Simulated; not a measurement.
Related calculations, starting from SiC (F-43m).

```
Si C
1.0
     0.00000    2.17900    2.17900
     2.17900    0.00000    2.17900
     2.17900    2.17900    0.00000
Si C
1 1
Direct
  0.00000 0.00000 0.00000
  0.25000 0.25000 0.25000
```

The cell and positions come from the Crystallography Open Database and are kept as given unless a step says otherwise.

Gaps on one mesh (8×8×8 mesh, 86 empty bands, screening to 150 eV, PAW set soft_1 files) as the start is changed. Program: an electronic-structure code.

```csv
run,exact-exchange fraction,start gap (eV),G0W0 gap (eV)
PBE,0,1.359,2.187
PBE with 30 % exact exchange,0.3,3.275,2.832
PBE with 60 % exact exchange,0.6,5.307,3.408
PBE with 75 % exact exchange,0.75,6.357,3.673
PBE with 90 % exact exchange,0.9,7.428,3.923
```

Question: Fit the last column against the exact-exchange fraction by a straight line and predict the withheld run, PBE with 40 % exact exchange (exact-exchange fraction = 0.4). How good is the prediction?

Least squares: the means are x = 0.51 and y = 3.205 eV; Σ(x − x̄)(y − ȳ) = 1.008 and Σ(x − x̄)² = 0.522, so the slope is 1.931.

G0W0: 2.220 +1.9310 x eV, with an r.m.s. residual of 0.029 eV. It predicts 2.992 eV; the run gave 3.032 eV, a miss of +0.040 eV, 2 % of the range of the series. The prediction is good.

The start's gap rises by 6.74 eV per unit and the G0W0 gap by 1.93 eV, 29 % of it: G0W0 removes part of the dependence on its start, not all.

Limits: not at the basis limit.

Wall times in the study that this comes from, which may hold more runs than are used here (G0W0, SiC, 2 atoms, k-mesh 8×8×8, cutoff 420 eV, 86 empty bands, screening cutoff 150 eV, contour deformation), all on 1 × NVIDIA H100 80GB HBM3 (shared by up to 6 runs) with 3 threads of AMD EPYC 7R13 (Zen 3), shared host:

| level | runs | wall time |
| --- | --- | --- |
| PBE | 1 | 19 s |
| PBEh | 5 | 42 s to 1.7 min each |

[Paths, hosts, dates, memory and timing lines, banners, echoed tables and standing remarks are left out of the program output.]

[Logs are printed without paths, hosts, clocks, repeated set-up lines and the standing remarks that a program may print on its own settings, such as how far it seeks lower states.]

[Runs of the session that timed out or met a known fault of the program may be left out.]

[Cells called generated may have been cut or substituted from an entry of the Crystallography Open Database or the Materials Project.]

[Hosts, paths, dates, database ids (printed as entryN), source tags and the programs' standing remarks are cut or masked in the printed files.]
